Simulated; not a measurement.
Records of electronic-structure calculations.

```
YCu (Pm-3m): coupling and resistivity against added charge
1.0
     3.42264    0.00000    0.00000
     0.00000    3.42264    0.00000
     0.00000    0.00000    3.42264
Y Cu
1 1
Direct
  0.00000 0.00000 0.00000
  0.50000 0.50000 0.50000
# method: DFT PBEsol, scalar-relativistic, plane waves, PAW; PAW set soft_1
# program: unnamed code
# settings of one run: cutoff 420 eV, 6×6×6 k-mesh, Methfessel-Paxton occupations, smearing width 0.2 eV, 12×12×12 scattering mesh, 2×2×2 q-mesh, PAW set soft 1
# cost: 9 runs, 3.2 min in all on 4 threads of Arm Neoverse V2, shared host (the runs of this entry)
# notes: The resistivity is not converged: the component that moves most changes by 12 % between the two finest meshes at 300 K. With +0.4 electrons a cell a mode turns imaginary on these meshes. In the run quoted no mode is imaginary at the wavevectors of the 2×2×2 mesh; another run of the session found or stopped at an imaginary mode. Only scattering by harmonic phonons counts; impurities, grain boundaries and thermal expansion are left out.
# run: PBEsol, q 2×2×2, k 6×6×6, scattering 12×12×12
# coupling constant λ: 0.361
# log mean phonon energy ħω_log: 11.2 meV
# states at the Fermi level: 0.547 states/eV/spin/cell
# resistivity at 300 K: 17.8 μΩ cm
# Drude plasma energy: 5.04 eV
# resistivity times mean free path: 11.6 × 10⁻¹⁶ Ω m²
# change between its two finest scattering meshes: λ 3 %, resistivity at 300 K 12 %
# time of that run: 29 s
# -0.4 electrons a cell: N(E_F), λ, ρ(300 K): 0.711 states/eV a spin, 0.467, 16.3 μΩ cm
# -0.2 electrons a cell: N(E_F), λ, ρ(300 K): 0.589 states/eV a spin, 0.434, 18.0 μΩ cm
# -0.1 electrons a cell: N(E_F), λ, ρ(300 K): 0.567 states/eV a spin, 0.406, 18.4 μΩ cm
# +0 electrons a cell: N(E_F), λ, ρ(300 K): 0.547 states/eV a spin, 0.361, 17.8 μΩ cm
# +0.1 electrons a cell: N(E_F), λ, ρ(300 K): 0.542 states/eV a spin, 0.383, 20.3 μΩ cm
# +0.2 electrons a cell: N(E_F), λ, ρ(300 K): 0.572 states/eV a spin, 0.475, 26.0 μΩ cm
```

[Logs are printed without paths, hosts, clocks, repeated set-up lines and the standing remarks that a program may print on its own settings, such as how far it seeks lower states.]

[Hosts, paths, dates, database ids (printed as entryN), source tags and the programs' standing remarks are cut or masked in the printed files.]
